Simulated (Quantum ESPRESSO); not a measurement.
# CaO (Lime): the gap against the share of exact exchange, part 2 of 3

Aim: the gap of CaO (Lime) for a series of mixing parameters, and the slope.

Quantum ESPRESSO 7.5; DFT PBE, scalar-relativistic, plane waves, PseudoDojo norm-conserving pseudopotentials, table sr-pbe-0.4.1-standard (the session's first sound run).

So far, gap on the ground-state mesh (eV): step 2 (ground state) 3.66.

## Step 3: Hybrid run, α = 0.01

A share α of the semilocal exchange (in the screened form, of its short-range part) is replaced by exact exchange; cell, mesh and files are the same in all hybrid runs, which are listed by α.

This step: DFT PBE0-type hybrid, scalar-relativistic, plane waves, PseudoDojo norm-conserving pseudopotentials, table sr-pbe-0.4.1-standard (Quantum ESPRESSO 7.5).

The input, scf.in:

```
&CONTROL
  calculation = 'scf'
  prefix      = 'x'
  outdir      = './tmp'
  pseudo_dir  = './pseudo'
  tprnfor     = .false.
  tstress     = .false.
/
&SYSTEM
  ibrav        = 0
  nat          = 2
  ntyp         = 2
  ecutwfc      = 84.0
  input_dft    = 'pbe0'
  occupations  = 'fixed'
  nbnd         = 10
  nqx1         = 4
  nqx2         = 4
  nqx3         = 4
  ecutfock     = 126
  exx_fraction = 0.01
/
&ELECTRONS
  conv_thr         = 1.0d-08
  mixing_beta      = 0.7
  electron_maxstep = 100
/
ATOMIC_SPECIES
 Ca     40.0780  Ca.upf
 O      15.9990  O.upf
CELL_PARAMETERS angstrom
     0.000000000    2.406500000    2.406500000
     2.406500000    0.000000000    2.406500000
     2.406500000    2.406500000    0.000000000
ATOMIC_POSITIONS crystal
 Ca     0.000000000   0.000000000   0.000000000
 O      0.500000000   0.500000000   0.500000000
K_POINTS automatic
 4 4 4 0 0 0
```

On the command line:

```bash
OMP_NUM_THREADS=1 mpirun -n 4 pw.x -nk 4 -in scf.in > scf.out
```

The program printed:

```text
[banner, memory and clock lines left out]
Program PWSCF v.7.5

     IMPORTANT: XC functional enforced from input :
     Exchange-correlation= PBE0
                           (   6   4   8   4   0   0   0)
     EXX-fraction              =        0.25
     Any further DFT definition will be discarded
     Please, verify this is what you really want

     EXX fraction changed:   0.01
     Message from routine setup :
     BEWARE: nonlinear core correction is not consistent with hybrid XC
     Message from routine setup:
     using ibrav=0 with symmetry is DISCOURAGED, use correct ibrav instead

     EXX: q-point mesh:     4    4    4
     EXX: setup a grid of 64 q-points centered on each k-point
     (k+q)-points:
   0.0000000   0.0000000   0.0000000         1    1
   0.1767767   0.1767767  -0.1767767         2    1
  -0.3535534  -0.3535534   0.3535534         3    1
  -0.1767767  -0.1767767   0.1767767         2   -1
   0.1767767  -0.1767767   0.1767767         2    4
   0.3535534   0.0000000  -0.0000000         4    1
  -0.1767767  -0.5303301   0.5303301         5    1
   0.0000000  -0.3535534   0.3535534         6    1
  -0.3535534   0.3535534  -0.3535534         3    4
  -0.1767767   0.5303301  -0.5303301         5    4
  -0.7071068  -0.0000000   0.0000000         7    1
   0.1767767  -0.5303301   0.5303301         5   -4
  -0.1767767   0.1767767  -0.1767767         2   -4
  -0.0000000   0.3535534  -0.3535534         6   -1
   0.1767767   0.5303301  -0.5303301         5   -1
  -0.3535534  -0.0000000   0.0000000         4   -1
[...]
0.5303301  -0.5303301   0.1767767         5   12
   0.7071068  -0.3535534   0.0000000         8   -1
   0.1767767   0.5303301   0.5303301         5    2
  -0.3535534  -0.0000000  -0.3535534         6    5
   0.0000000  -0.0000000  -0.3535534         4   -9
  -0.5303301  -0.5303301   0.1767767         5   -9
  -0.3535534  -0.3535534   0.0000000         6   -9
  -0.1767767  -0.1767767  -0.1767767         2    2

     G-vector sticks info

     bravais-lattice index     =            0
     lattice parameter (alat)  =       6.4313  a.u.
     unit-cell volume          =     188.0980 (a.u.)^3
     number of atoms/cell      =            2
     number of atomic types    =            2
     number of electrons       =        16.00
     number of Kohn-Sham states=           10
     kinetic-energy cutoff     =      84.0000  Ry
     charge density cutoff     =     336.0000  Ry
     cutoff for Fock operator  =     126.0000  Ry
     scf convergence threshold =      1.0E-08
     mixing beta               =       0.7000
     number of iterations used =            8  plain     mixing
     Exchange-correlation= PBE0
                           (   6   4   8   4   0   0   0)
     EXX-fraction              =        0.01

     celldm(1)=   6.431314  celldm(2)=   0.000000  celldm(3)=   0.000000
     celldm(4)=   0.000000  celldm(5)=   0.000000  celldm(6)=   0.000000

     crystal axes: (cart. coord. in units of alat)
               a(1) = (   0.000000   0.707107   0.707107 )
               a(2) = (   0.707107   0.000000   0.707107 )
               a(3) = (   0.707107   0.707107   0.000000 )

     reciprocal axes: (cart. coord. in units 2 pi/alat)
               b(1) = ( -0.707107  0.707107  0.707107 )
               b(2) = (  0.707107 -0.707107  0.707107 )
               b(3) = (  0.707107  0.707107 -0.707107 )

     PseudoPot. # 1 for Ca read from file:
     ./pseudo/Ca.upf
     Pseudo is Norm-conserving + core correction, Zval = 10.0
     Using radial grid of 1766 points,  6 beta functions with:
                l(1) =   0
                l(2) =   0
                l(3) =   1
                l(4) =   1
                l(5) =   2
                l(6) =   2

     PseudoPot. # 2 for O  read from file:
     ./pseudo/O.upf
     Pseudo is Norm-conserving + core correction, Zval =  6.0
     Using radial grid of  936 points,  5 beta functions with:
                l(1) =   0
                l(2) =   0
                l(3) =   1
                l(4) =   1
                l(5) =   2

     atomic species   valence    mass     pseudopotential
     Ca               10.00    40.07800     Ca( 1.00)
     O                 6.00    15.99900     O ( 1.00)

     48 Sym. Ops., with inversion, found

   Cartesian axes

     site n.     atom                  positions (alat units)
         1        Ca     tau(   1) = (   0.0000000   0.0000000   0.0000000  )
         2        O      tau(   2) = (   0.7071068   0.7071068   0.7071068  )

     number of k points=     8
                       cart. coord. in units 2pi/alat
        k(    1) = (   0.0000000   0.0000000   0.0000000), wk =   0.0312500
        k(    2) = (   0.1767767   0.1767767  -0.1767767), wk =   0.2500000
        k(    3) = (  -0.3535534  -0.3535534   0.3535534), wk =   0.1250000
        k(    4) = (   0.3535534   0.0000000   0.0000000), wk =   0.1875000
        k(    5) = (  -0.1767767  -0.5303301   0.5303301), wk =   0.7500000
        k(    6) = (   0.0000000  -0.3535534   0.3535534), wk =   0.3750000
        k(    7) = (  -0.7071068   0.0000000   0.0000000), wk =   0.0937500
        k(    8) = (  -0.7071068   0.3535534   0.0000000), wk =   0.1875000

     Dense  grid:    19603 G-vectors     FFT dimensions: (  40,  40,  40)

     EXX: ACE will be initialized later

     Initial potential from superposition of free atoms

     starting charge      15.9951, renormalised to      16.0000
     Starting wfcs are    9 randomized atomic wfcs +    1 random wfcs

     per-process dynamical memory:    17.6 Mb

     Self-consistent Calculation

     iteration #  1     ecut=    84.00 Ry     beta= 0.70
     Davidson diagonalization with overlap
     ethr =  1.00E-02,  avg # of iterations =  5.9

     total energy              =    -110.47132574 Ry
     estimated scf accuracy    <       0.54983437 Ry

     iteration #  2     ecut=    84.00 Ry     beta= 0.70
     Davidson diagonalization with overlap
     ethr =  3.44E-03,  avg # of iterations =  4.1

     total energy              =    -110.47891769 Ry
     estimated scf accuracy    <       1.57081872 Ry

     iteration #  3     ecut=    84.00 Ry     beta= 0.70
     Davidson diagonalization with overlap
     ethr =  3.44E-03,  avg # of iterations =  3.6

     total energy              =    -110.77160521 Ry
     estimated scf accuracy    <       0.00546756 Ry

     iteration #  4     ecut=    84.00 Ry     beta= 0.70
     Davidson diagonalization with overlap
     ethr =  3.42E-05,  avg # of iterations =  5.2

     total energy              =    -110.77382087 Ry
     estimated scf accuracy    <       0.00148611 Ry

[...]
total energy              =    -110.77416301 Ry
     estimated scf accuracy    <       0.00000001 Ry

     iteration #  8     ecut=    84.00 Ry     beta= 0.70
     Davidson diagonalization with overlap
     ethr =  7.73E-11,  avg # of iterations =  4.6

     End of self-consistent calculation

          k = 0.0000 0.0000 0.0000 (  2445 PWs)   bands (ev):

   -29.9303 -10.6906 -10.6906 -10.6906  -7.7099   7.7524   7.7524   7.7524
    12.4629  13.9722

          k = 0.1768 0.1768-0.1768 (  2451 PWs)   bands (ev):

   -29.8806 -11.3002 -10.7173 -10.7173  -7.0633   6.2360   7.1037   7.1037
    13.9980  14.5911

          k =-0.3536-0.3536 0.3536 (  2452 PWs)   bands (ev):

   -29.8303 -11.7695 -10.7435 -10.7435  -6.5506   5.1430   6.5720   6.5720
    14.7792  16.2359

          k = 0.3536 0.0000 0.0000 (  2429 PWs)   bands (ev):

   -29.8649 -11.1894 -10.8021 -10.8021  -7.1958   6.0908   7.4558   7.4558
    12.4630  14.3512

          k =-0.1768-0.5303 0.5303 (  2437 PWs)   bands (ev):

   -29.8155 -11.4520 -10.9414 -10.8293  -6.9812   5.9776   6.6814   6.9623
    13.0972  15.5803

          k = 0.0000-0.3536 0.3536 (  2437 PWs)   bands (ev):

   -29.8314 -11.4780 -10.9511 -10.7450  -6.8294   5.7089   6.6663   6.9148
    14.2296  14.9965

          k =-0.7071 0.0000 0.0000 (  2450 PWs)   bands (ev):

   -29.8006 -11.2787 -10.9133 -10.9133  -7.4737   6.4515   7.3781   7.3781
    11.4078  15.7684

          k =-0.7071 0.3536 0.0000 (  2468 PWs)   bands (ev):

   -29.7996 -11.1017 -11.0981 -11.0981  -7.1015   6.4848   6.6984   6.6984
    14.0551  14.0551

     highest occupied, lowest unoccupied level (ev):     7.7524   11.4078

!    total energy              =    -110.77416302 Ry
     estimated scf accuracy    <          1.7E-09 Ry

     convergence has been achieved in   8 iterations

     Using ACE for calculation of exact exchange

     EXX grid:     4573 G-vectors     FFT dimensions: (  24,  24,  24)
     ACE projected onto    10 (nbndproj) and applied to    10 (nbnd) bands

     EXX: now go back to refine exchange calculation

     per-process dynamical memory:   165.4 Mb

     Self-consistent Calculation

     iteration #  1     ecut=    84.00 Ry     beta= 0.70
     Davidson diagonalization with overlap
     ethr =  7.73E-11,  avg # of iterations =  8.6

     total energy              =    -110.71968533 Ry
     estimated scf accuracy    <       0.00000793 Ry

     iteration #  2     ecut=    84.00 Ry     beta= 0.70
     Davidson diagonalization with overlap
     ethr =  4.96E-08,  avg # of iterations =  3.5

     total energy              =    -110.71968634 Ry
     estimated scf accuracy    <       0.00001066 Ry

     iteration #  3     ecut=    84.00 Ry     beta= 0.70
     Davidson diagonalization with overlap
     ethr =  4.96E-08,  avg # of iterations =  2.2

     total energy              =    -110.71968847 Ry
     estimated scf accuracy    <       0.00000006 Ry

     iteration #  4     ecut=    84.00 Ry     beta= 0.70
     Davidson diagonalization with overlap
     ethr =  3.58E-10,  avg # of iterations =  4.0

     total energy              =    -110.71968855 Ry
     estimated scf accuracy    <       0.00000010 Ry

     iteration #  5     ecut=    84.00 Ry     beta= 0.70
     Davidson diagonalization with overlap
     ethr =  3.58E-10,  avg # of iterations =  3.4

     End of self-consistent calculation

          k = 0.0000 0.0000 0.0000 (  2445 PWs)   bands (ev):

   -30.0888 -10.7921 -10.7921 -10.7921  -7.8297   7.6973   7.6973   7.6973
    12.4954  14.0220

          k = 0.1768 0.1768-0.1768 (  2451 PWs)   bands (ev):

   -30.0389 -11.4064 -10.8186 -10.8186  -7.1782   6.1758   7.0465   7.0465
    14.0442  14.6297

          k =-0.3536-0.3536 0.3536 (  2452 PWs)   bands (ev):

   -29.9885 -11.8780 -10.8449 -10.8449  -6.6621   5.0780   6.5129   6.5129
    14.8320  16.2703

          k = 0.3536 0.0000 0.0000 (  2429 PWs)   bands (ev):

   -30.0232 -11.2944 -10.9038 -10.9038  -7.3118   6.0288   7.3991   7.3991
    12.5047  14.3918

          k =-0.1768-0.5303 0.5303 (  2437 PWs)   bands (ev):

   -29.9737 -11.5580 -11.0435 -10.9310  -7.0961   5.9149   6.6216   6.9038
    13.1402  15.6327

          k = 0.0000-0.3536 0.3536 (  2437 PWs)   bands (ev):

   -29.9896 -11.5850 -11.0532 -10.8464  -6.9430   5.6457   6.6072   6.8562
    14.2772  15.0452

          k =-0.7071 0.0000 0.0000 (  2450 PWs)   bands (ev):

   -29.9588 -11.3820 -11.0154 -11.0154  -7.5926   6.3889   7.3206   7.3206
    11.4450  15.8239

          k =-0.7071 0.3536 0.0000 (  2468 PWs)   bands (ev):

   -29.9578 -11.2063 -11.2007 -11.2007  -7.2172   6.4241   6.6382   6.6382
    14.1024  14.1024

     highest occupied, lowest unoccupied level (ev):     7.6973   11.4450

!    total energy              =    -110.71968857 Ry
     estimated scf accuracy    <          7.6E-09 Ry

     convergence has been achieved in   5 iterations

     Using ACE for calculation of exact exchange
     ACE projected onto    10 (nbndproj) and applied to    10 (nbnd) bands

     total energy              =    -110.71968864 Ry
     Harris-Foulkes estimate   =    -110.71968864 Ry
     est. exchange err (dexx)  =       0.00000007 Ry
     - averaged Fock potential =       0.32566393 Ry
     + Fock energy (ACE)       =      -0.16283791 Ry

     EXX: now go back to refine exchange calculation

     per-process dynamical memory:   162.9 Mb

     Self-consistent Calculation

     iteration #  1     ecut=    84.00 Ry     beta= 0.70
     Davidson diagonalization with overlap
     ethr =  3.58E-10,  avg # of iterations =  3.1

     total energy              =    -110.71968862 Ry
     estimated scf accuracy    <       0.00000005 Ry

     iteration #  2     ecut=    84.00 Ry     beta= 0.70
     Davidson diagonalization with overlap
     ethr =  3.22E-10,  avg # of iterations =  3.5

     total energy              =    -110.71968862 Ry
     estimated scf accuracy    <       0.00000011 Ry

     iteration #  3     ecut=    84.00 Ry     beta= 0.70
     Davidson diagonalization with overlap
     ethr =  3.22E-10,  avg # of iterations =  3.1

     End of self-consistent calculation

          k = 0.0000 0.0000 0.0000 (  2445 PWs)   bands (ev):

   -30.0886 -10.7920 -10.7920 -10.7920  -7.8300   7.6970   7.6970   7.6970
    12.4954  14.0220

          k = 0.1768 0.1768-0.1768 (  2451 PWs)   bands (ev):

   -30.0388 -11.4063 -10.8185 -10.8185  -7.1784   6.1756   7.0462   7.0462
    14.0443  14.6297

          k =-0.3536-0.3536 0.3536 (  2452 PWs)   bands (ev):

   -29.9884 -11.8779 -10.8448 -10.8448  -6.6624   5.0778   6.5127   6.5127
    14.8320  16.2704

          k = 0.3536 0.0000 0.0000 (  2429 PWs)   bands (ev):

   -30.0231 -11.2943 -10.9037 -10.9037  -7.3121   6.0286   7.3987   7.3987
    12.5048  14.3918

          k =-0.1768-0.5303 0.5303 (  2437 PWs)   bands (ev):

   -29.9735 -11.5579 -11.0434 -10.9309  -7.0964   5.9146   6.6214   6.9036
    13.1403  15.6327

          k = 0.0000-0.3536 0.3536 (  2437 PWs)   bands (ev):

   -29.9894 -11.5849 -11.0531 -10.8463  -6.9433   5.6455   6.6069   6.8559
    14.2772  15.0452

          k =-0.7071 0.0000 0.0000 (  2450 PWs)   bands (ev):

   -29.9587 -11.3818 -11.0153 -11.0153  -7.5929   6.3887   7.3203   7.3203
    11.4451  15.8239

          k =-0.7071 0.3536 0.0000 (  2468 PWs)   bands (ev):

   -29.9576 -11.2062 -11.2006 -11.2006  -7.2175   6.4239   6.6379   6.6379
    14.1025  14.1025

     highest occupied, lowest unoccupied level (ev):     7.6970   11.4451

!    total energy              =    -110.71968864 Ry
     estimated scf accuracy    <          8.4E-11 Ry

     convergence has been achieved in   3 iterations

     Using ACE for calculation of exact exchange
     ACE projected onto    10 (nbndproj) and applied to    10 (nbnd) bands

!!   total energy              =    -110.71968864 Ry
     Harris-Foulkes estimate   =    -110.71968864 Ry
     est. exchange err (dexx)  =          7.5E-11 Ry
     - averaged Fock potential =       0.32567658 Ry
     + Fock energy (ACE)       =      -0.16283867 Ry

     EXX self-consistency reached

     XML data file, charge density, pseudopotentials, collected wavefunctions
```

Run time: 16 s. Hardware: 4 MPI ranks of Arm Neoverse V2, shared host; peak memory 0.2 GiB; 63 s of CPU time.

Numbers from this step:

* free energy: -1506.4181 eV
* energy per atom: -753.2091 eV
* gap on the mesh of this run: 3.748 eV

At α = 0.01 the gap is 3.748 eV.

## Step 4: Hybrid run, α = 0.05

Against step 3, at the same geometry, the exact exchange changes.

scf.in, as its differences from that of step 3:

```diff
@@ -20,3 +20,3 @@
   ecutfock     = 126
-  exx_fraction = 0.01
+  exx_fraction = 0.05
 /
```

The program printed:

```text
[banner, memory and clock lines left out]
Program PWSCF v.7.5

     IMPORTANT: XC functional enforced from input :
     Exchange-correlation= PBE0
                           (   6   4   8   4   0   0   0)
     EXX-fraction              =        0.25
     Any further DFT definition will be discarded
     Please, verify this is what you really want

     EXX fraction changed:   0.05
     Message from routine setup :
     BEWARE: nonlinear core correction is not consistent with hybrid XC
[...]
estimated scf accuracy    <          2.3E-10 Ry

     convergence has been achieved in   3 iterations

     Using ACE for calculation of exact exchange
     ACE projected onto    10 (nbndproj) and applied to    10 (nbnd) bands

!!   total energy              =    -110.50201095 Ry
     Harris-Foulkes estimate   =    -110.50201095 Ry
     est. exchange err (dexx)  =          2.3E-10 Ry
     - averaged Fock potential =       1.62886511 Ry
     + Fock energy (ACE)       =      -0.81443353 Ry

     EXX self-consistency reached

     XML data file, charge density, pseudopotentials, collected wavefunctions
```

Elapsed: 22 s, on 4 MPI ranks; peak memory 0.2 GiB.

At α = 0.05 the gap is 4.121 eV, +373 meV from α = 0.01.

## Step 5: Hybrid run, α = 0.1

The geometry of step 4 again, with the exact exchange changed.

scf.in, as its differences from that of step 4:

```diff
@@ -20,3 +20,3 @@
   ecutfock     = 126
-  exx_fraction = 0.05
+  exx_fraction = 0.1
 /
```

The program printed:

```text
[banner, memory and clock lines left out]
Program PWSCF v.7.5

     IMPORTANT: XC functional enforced from input :
     Exchange-correlation= PBE0
                           (   6   4   8   4   0   0   0)
     EXX-fraction              =        0.25
     Any further DFT definition will be discarded
     Please, verify this is what you really want

     EXX fraction changed:   0.10
     Message from routine setup :
     BEWARE: nonlinear core correction is not consistent with hybrid XC
[...]
estimated scf accuracy    <          1.5E-10 Ry

     convergence has been achieved in   3 iterations

     Using ACE for calculation of exact exchange
     ACE projected onto    10 (nbndproj) and applied to    10 (nbnd) bands

!!   total energy              =    -110.23039679 Ry
     Harris-Foulkes estimate   =    -110.23039679 Ry
     est. exchange err (dexx)  =          3.0E-09 Ry
     - averaged Fock potential =       3.25888206 Ry
     + Fock energy (ACE)       =      -1.62944515 Ry

     EXX self-consistency reached

     XML data file, charge density, pseudopotentials, collected wavefunctions
```

It took 21 s on 4 MPI ranks; peak memory 0.2 GiB; 84 s of CPU time.

At α = 0.1 the gap is 4.592 eV, +471 meV from α = 0.05.

## Step 6: Hybrid run, α = 0.15

Against step 5, at the same geometry, the exact exchange changes.

scf.in, as its differences from that of step 5:

```diff
@@ -20,3 +20,3 @@
   ecutfock     = 126
-  exx_fraction = 0.1
+  exx_fraction = 0.15
 /
```

The program printed:

```text
[banner, memory and clock lines left out]
Program PWSCF v.7.5

     IMPORTANT: XC functional enforced from input :
     Exchange-correlation= PBE0
                           (   6   4   8   4   0   0   0)
     EXX-fraction              =        0.25
     Any further DFT definition will be discarded
     Please, verify this is what you really want

     EXX fraction changed:   0.15
     Message from routine setup :
     BEWARE: nonlinear core correction is not consistent with hybrid XC
[...]
estimated scf accuracy    <          1.5E-10 Ry

     convergence has been achieved in   3 iterations

     Using ACE for calculation of exact exchange
     ACE projected onto    10 (nbndproj) and applied to    10 (nbnd) bands

!!   total energy              =    -109.95930193 Ry
     Harris-Foulkes estimate   =    -109.95930193 Ry
     est. exchange err (dexx)  =          1.7E-09 Ry
     - averaged Fock potential =       4.88998772 Ry
     + Fock energy (ACE)       =      -2.44499728 Ry

     EXX self-consistency reached

     XML data file, charge density, pseudopotentials, collected wavefunctions
```

Wall time 26 s (4 MPI ranks); peak memory 0.2 GiB; 1.8 min of CPU time.

At α = 0.15 the gap is 5.069 eV, +476 meV from α = 0.1.

[end of part 2 of 3]

[Launcher and loader lines and one remark on files are left out of these logs.]

[Logs are printed without paths, hosts, clocks, repeated set-up lines and the standing remarks that a program may print on its own settings, such as how far it seeks lower states.]

[Hosts, paths, dates, database ids (printed as entryN), source tags and the programs' standing remarks are cut or masked in the printed files.]
